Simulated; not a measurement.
# Effective band structure of Li with a Li vacancy

Aim: the bands of Li with a Li vacancy unfolded onto the small cell's zone, to see what the defect does to them.

Program: an electronic-structure code. Level of theory: DFT, PBE, plane-wave PAW, default files, scalar-relativistic. Results are calculated unless marked as measured.

Most raw output is cut from this account.

## 1. The host crystal

The structure is cubic, space group Im-3m (No. 229). The conventional cell has a = 3.509 Å, b = 3.509 Å, c = 3.509 Å, α = 90.00°, β = 90.00°, γ = 90.00°. Nearest to Li lie 8 Li at 3.04 Å.

## 2. The host crystal

The perfect host is the reference for the supercell.

input.yaml reads:

```yaml
crystal:
  lattice:
    - [-1.75465, 1.75465, 1.75465]
    - [1.75465, -1.75465, 1.75465]
    - [1.75465, 1.75465, -1.75465]
  atoms:
    - { symbol: Li, position: [0.0, 0.0, 0.0] }
kpoints:
  mp_grid: { grid: [16, 16, 16] }
  band_path:
    path:
      - [[0.0, 0.0, 0.0], [0.5, -0.5, 0.5], [0.0, 0.0, 0.5], [0.0, 0.0, 0.0], [0.25, 0.25, 0.25], [0.5, -0.5, 0.5]]
      - [[0.25, 0.25, 0.25], [0.0, 0.0, 0.5]]
    npoints: 11
scf:
  occupations: { method: fermi_dirac, width: 0.05 }
  n_extra_bands: 12
hamiltonian:
  xc: pbe
  pseudopotentials: { kind: paw }
output:
  forces: true
  stress: true
  dos:
    projected: true
    de: 0.05
    e_range: [-30, 12]
    nscf_kmesh: { grid: [22, 22, 22] }
  fatbands: true
```

Run with:

```
$ dft run input.yaml --threads 2 --pin off --max-ram 6144MiB --backend cpu --events-out ev --progress --plain --runs-dir out
```

The job ended after 2.8 s (2 threads of Arm Neoverse V1, shared host; peak memory 0.29 GiB).

This step gave:

```yaml
free_energy: -204.6854 eV
energy_at_zero_smearing: -204.6832 eV
smearing_term_ts: 0.004299 eV
fermi_energy: 0.8138 eV
symmetry_operations: 48
pressure: -0.8017 GPa
zero_of_energy: Fermi level
share_of_occupied_states_in_no_projected_shell: 0.0876 of the occupied states in the window
dos_at_the_fermi_level: 0.4841 states/eV/cell
```

Electronic bands along the path, in eV, zero at the Fermi level; # counts the bands kept:

```
          point     #1     #2     #3
              Γ  -3.49  13.95  13.95
0.45 of the way  -1.55   8.71   8.71
              H   5.29   5.29   5.29
0.45 of the way   2.02   3.79   6.49
              N   0.26   3.03   9.91
0.55 of the way  -2.54   8.99  11.53
              Γ  -3.49  13.95  13.95
0.45 of the way  -2.06   9.07   9.07
              P   3.26   3.26   3.26
0.55 of the way   2.64   2.64   5.70
              H   5.29   5.29   5.29
      jump to P   3.26   3.26   3.26
0.45 of the way   1.15   3.15   6.58
              N   0.26   3.03   9.91
```

Of the projections kept (Li s, not projected), the largest for each band there; the rest of the weight can lie on other orbitals:

```
point                  #1                  #2                  #3
    Γ           Li s 1.00  not projected 1.00  not projected 1.00
    H  not projected 1.00  not projected 1.00  not projected 1.00
    N  not projected 1.00           Li s 0.98  not projected 1.00
    Γ           Li s 1.00  not projected 1.00  not projected 1.00
    P  not projected 1.00  not projected 1.00  not projected 1.00
    H  not projected 1.00  not projected 1.00  not projected 1.00
```

This run's widths, added to any smearing of the DOS itself: Gaussian 0.35 eV, Lorentzian 0.2 eV plus 0.08 an eV of depth. Intensity against binding energy, zero at the Fermi level; values in % of the maximum within 13 eV:

```
binding energy (eV)  21.2 eV  150 eV  400 eV = 1486.7 eV = 9251.7 eV
              -1.43     2.11    2.12                            2.12
              -1.23     2.57    2.57                            2.57
              -1.12     2.86    2.86                            2.86
              -0.93     3.65    3.65                            3.64
              -0.72     4.93    4.92                            4.91
              -0.53     7.42    7.37                            7.37
              -0.42     9.86    9.77                            9.75
              -0.23     22.1    21.7                            21.7
              -0.03     51.8    50.9                            50.7
               0.17     83.9    82.8                            82.6
               0.28     93.0    92.1                            91.9
               0.47     99.5    99.2                            99.1
               0.68     99.7    99.9                            99.9
               0.78     99.0    99.4                            99.4
               0.97     96.6    97.3                            97.5
               1.18     93.4    94.4                            94.6
               1.38     89.7    90.8                            91.0
               1.48     87.6    88.8                            89.0
               1.68     83.2    84.4                            84.6
               1.88     78.3    79.5                            79.8
               2.08     73.0    74.2                            74.4
               2.17     70.2    71.4                            71.6
               2.38     64.1    65.3                            65.5
               2.58     57.5    58.5                            58.7
               2.77     50.1    51.0                            51.1
               2.88     46.0    46.9                            47.0
               3.08     37.0    37.7                            37.9
               3.27     27.1    27.6                            27.7
               3.38     22.1    22.5                            22.5
               3.58     13.5    13.7                            13.8
               3.77     8.10    8.24                            8.27
               3.98     5.33    5.42                            5.44
               4.08     4.49    4.57                            4.58
               4.28     3.37    3.43                            3.44
               4.47     2.67    2.71                            2.72
               4.67     2.18    2.21                            2.22
               4.78     1.99    2.02                            2.02
               4.97     1.68    1.71                            1.71
```

The spectra weight each projected shell by its atomic cross section (Dirac–Hartree–Slater) and angular factor, for unpolarised light with the analyser at 54.7° from the beam. Broadening, on top of any smearing of the DOS itself: a Gaussian of 0.35 eV and a Lorentzian of 0.2 eV plus 0.08 times the binding energy (full widths), Fermi edge at 20 K. Curves are cut 10 eV under the photon energy, above any shell that the free atom's threshold puts out of reach, or at the lower edge of the window: 5 eV at 21.2 eV, 5 eV at 150 eV, 5 eV at 400 eV, 5 eV at 1486.7 eV and 5 eV at 9251.7 eV. Dipole terms alone, which is rough above 3 keV; no background, satellites or final-state effects.

How the area divides among the shells (%):

```
 shell  21.2 eV  150 eV  400 eV  1486.7 eV  9251.7 eV
 Li 2s     98.5    99.7    99.9      100.0      100.0
Li 2p*      1.5     0.3     0.1        0.0        0.0
```

Cross sections used, in Mb an electron:

```
 shell  21.2 eV  150 eV  400 eV  1486.7 eV  9251.7 eV
 Li 2s     0.47  0.0070  5.5e-4     1.1e-5     2.9e-8
Li 2p*    0.075  2.3e-4  5.6e-6     3.3e-8    1.3e-11
```

At the Fermi level the DOS is 0.48 states/eV a cell.

## 3. Relaxing the atoms

System of this step: Li. The cell holds 15 atoms: 15 Li. Cell: a = 7.648 Å, b = 7.648 Å, c = 7.648 Å, α = 118.3°, β = 80.9°, γ = 118.3°. It derives from Li. How the cell was made: vacancy; removed: Li. Nearest the centre at fractional (0.375, 0.250, 0.375): Li9 at 3.04 Å, Li2 at 3.04 Å, Li4 at 3.04 Å, Li3 at 3.04 Å, Li7 at 3.04 Å, Li5 at 3.04 Å, Li14 at 3.04 Å, Li11 at 3.04 Å.

Atoms near a foreign or missing neighbour move off the ideal sites, so they are relaxed first.

input.yaml reads:

```yaml
crystal:
  lattice:
    - [-5.26395, 5.26395, 1.75465]
    - [5.26395, -1.75465, 5.26395]
    - [1.75465, 5.26395, -5.26395]
  atoms:
    - { symbol: Li, position: [0.0, 0.0, 0.0] }
    - { symbol: Li, position: [0.5, 0.0, 0.5] }
    - { symbol: Li, position: [0.4375, 0.125, 0.9375] }
    - { symbol: Li, position: [0.3125, 0.375, 0.8125] }
    - { symbol: Li, position: [0.25, 0.5, 0.25] }
    - { symbol: Li, position: [0.1875, 0.625, 0.6875] }
    - { symbol: Li, position: [0.125, 0.75, 0.125] }
    - { symbol: Li, position: [0.0625, 0.875, 0.5625] }
    - { symbol: Li, position: [0.9375, 0.125, 0.4375] }
    - { symbol: Li, position: [0.875, 0.25, 0.875] }
    - { symbol: Li, position: [0.8125, 0.375, 0.3125] }
    - { symbol: Li, position: [0.75, 0.5, 0.75] }
    - { symbol: Li, position: [0.6875, 0.625, 0.1875] }
    - { symbol: Li, position: [0.625, 0.75, 0.625] }
    - { symbol: Li, position: [0.5625, 0.875, 0.0625] }
kpoints:
  mp_grid: { grid: [4, 6, 4] }
scf:
  occupations: { method: fermi_dirac, width: 0.05 }
  n_extra_bands: 17
hamiltonian:
  xc: pbe
  pseudopotentials: { kind: paw }
output:
  forces: true
relax:
  f_tol: 0.04
  max_steps: 40
```

It took 37 s on 2 threads; peak memory 0.73 GiB; 74 s of CPU time.

This run has no spin polarisation although its electron count is odd.

The steps of the relaxation:

```
step  energy less that of the first step (eV)  largest force component (eV/Å)
   1                                   0.0000                          0.1262
   2                                  -0.0547                          0.0365
   3                                  -0.0660                          0.0176
   4                                  -0.0707                          0.0048
```

Forces are held to the 4 operations that the run works with; a distortion that breaks them can't arise in this run.

The atoms that moved most (Å):

```
atom      dx      dy      dz  length
Li11   0.069  -0.095  -0.135   0.179
 Li4  -0.135  -0.095   0.069   0.179
 Li9  -0.069   0.095   0.135   0.179
 Li3   0.135   0.095  -0.069   0.179
Li14  -0.071  -0.118  -0.071   0.155
 Li7   0.071   0.118   0.071   0.155
 Li8  -0.025  -0.050  -0.136   0.147
Li15  -0.136  -0.050  -0.025   0.147
```

Final coordinates:

```cif
data_structure
_symmetry_space_group_name_H-M 'P 1'
_symmetry_Int_Tables_number 1
_cell_length_a 7.6483
_cell_length_b 7.6483
_cell_length_c 7.6483
_cell_angle_alpha 118.274
_cell_angle_beta 80.915
_cell_angle_gamma 118.274
_cell_volume 345.74
loop_
_atom_site_label
_atom_site_type_symbol
_atom_site_fract_x
_atom_site_fract_y
_atom_site_fract_z
_atom_site_occupancy
Li1 Li 0.98648 0.99376 0.98648 1
Li2 Li 0.50344 0.00908 0.50344 1
Li3 Li 0.43422 0.13871 0.96331 1
Li4 Li 0.31578 0.36129 0.78669 1
Li5 Li 0.24656 0.49092 0.24656 1
Li6 Li 0.18771 0.64575 0.70365 1
Li7 Li 0.14014 0.77353 0.14014 1
Li8 Li 0.04635 0.85425 0.56229 1
Li9 Li 0.96331 0.13871 0.43422 1
Li10 Li 0.87500 0.25000 0.87500 1
Li11 Li 0.78669 0.36129 0.31578 1
Li12 Li 0.76352 0.50624 0.76352 1
Li13 Li 0.70365 0.64575 0.18771 1
Li14 Li 0.60986 0.72647 0.60986 1
Li15 Li 0.56229 0.85425 0.04635 1
```

Numbers from this step:

* free energy: -3069.6707 eV
* energy at zero smearing: -3069.6386 eV
* smearing term TS: 0.06423 eV
* Fermi energy: 0.6443 eV
* symmetry operations: 4

The relaxation ends 4.7 meV an atom lower, with a largest force component of 0.0048 eV/Å.

[end of part 1 of 2]

[Logs are printed without paths, hosts, clocks, repeated set-up lines and the standing remarks that a program may print on its own settings, such as how far it seeks lower states.]

[Hosts, paths, dates, database ids (printed as entryN), source tags and the programs' standing remarks are cut or masked in the printed files.]

[Maps of the electrostatic potential energy from the program leave out the sawtooth potential of an applied field or a dipole correction, so their vacuum need not be flat; work functions include it.]
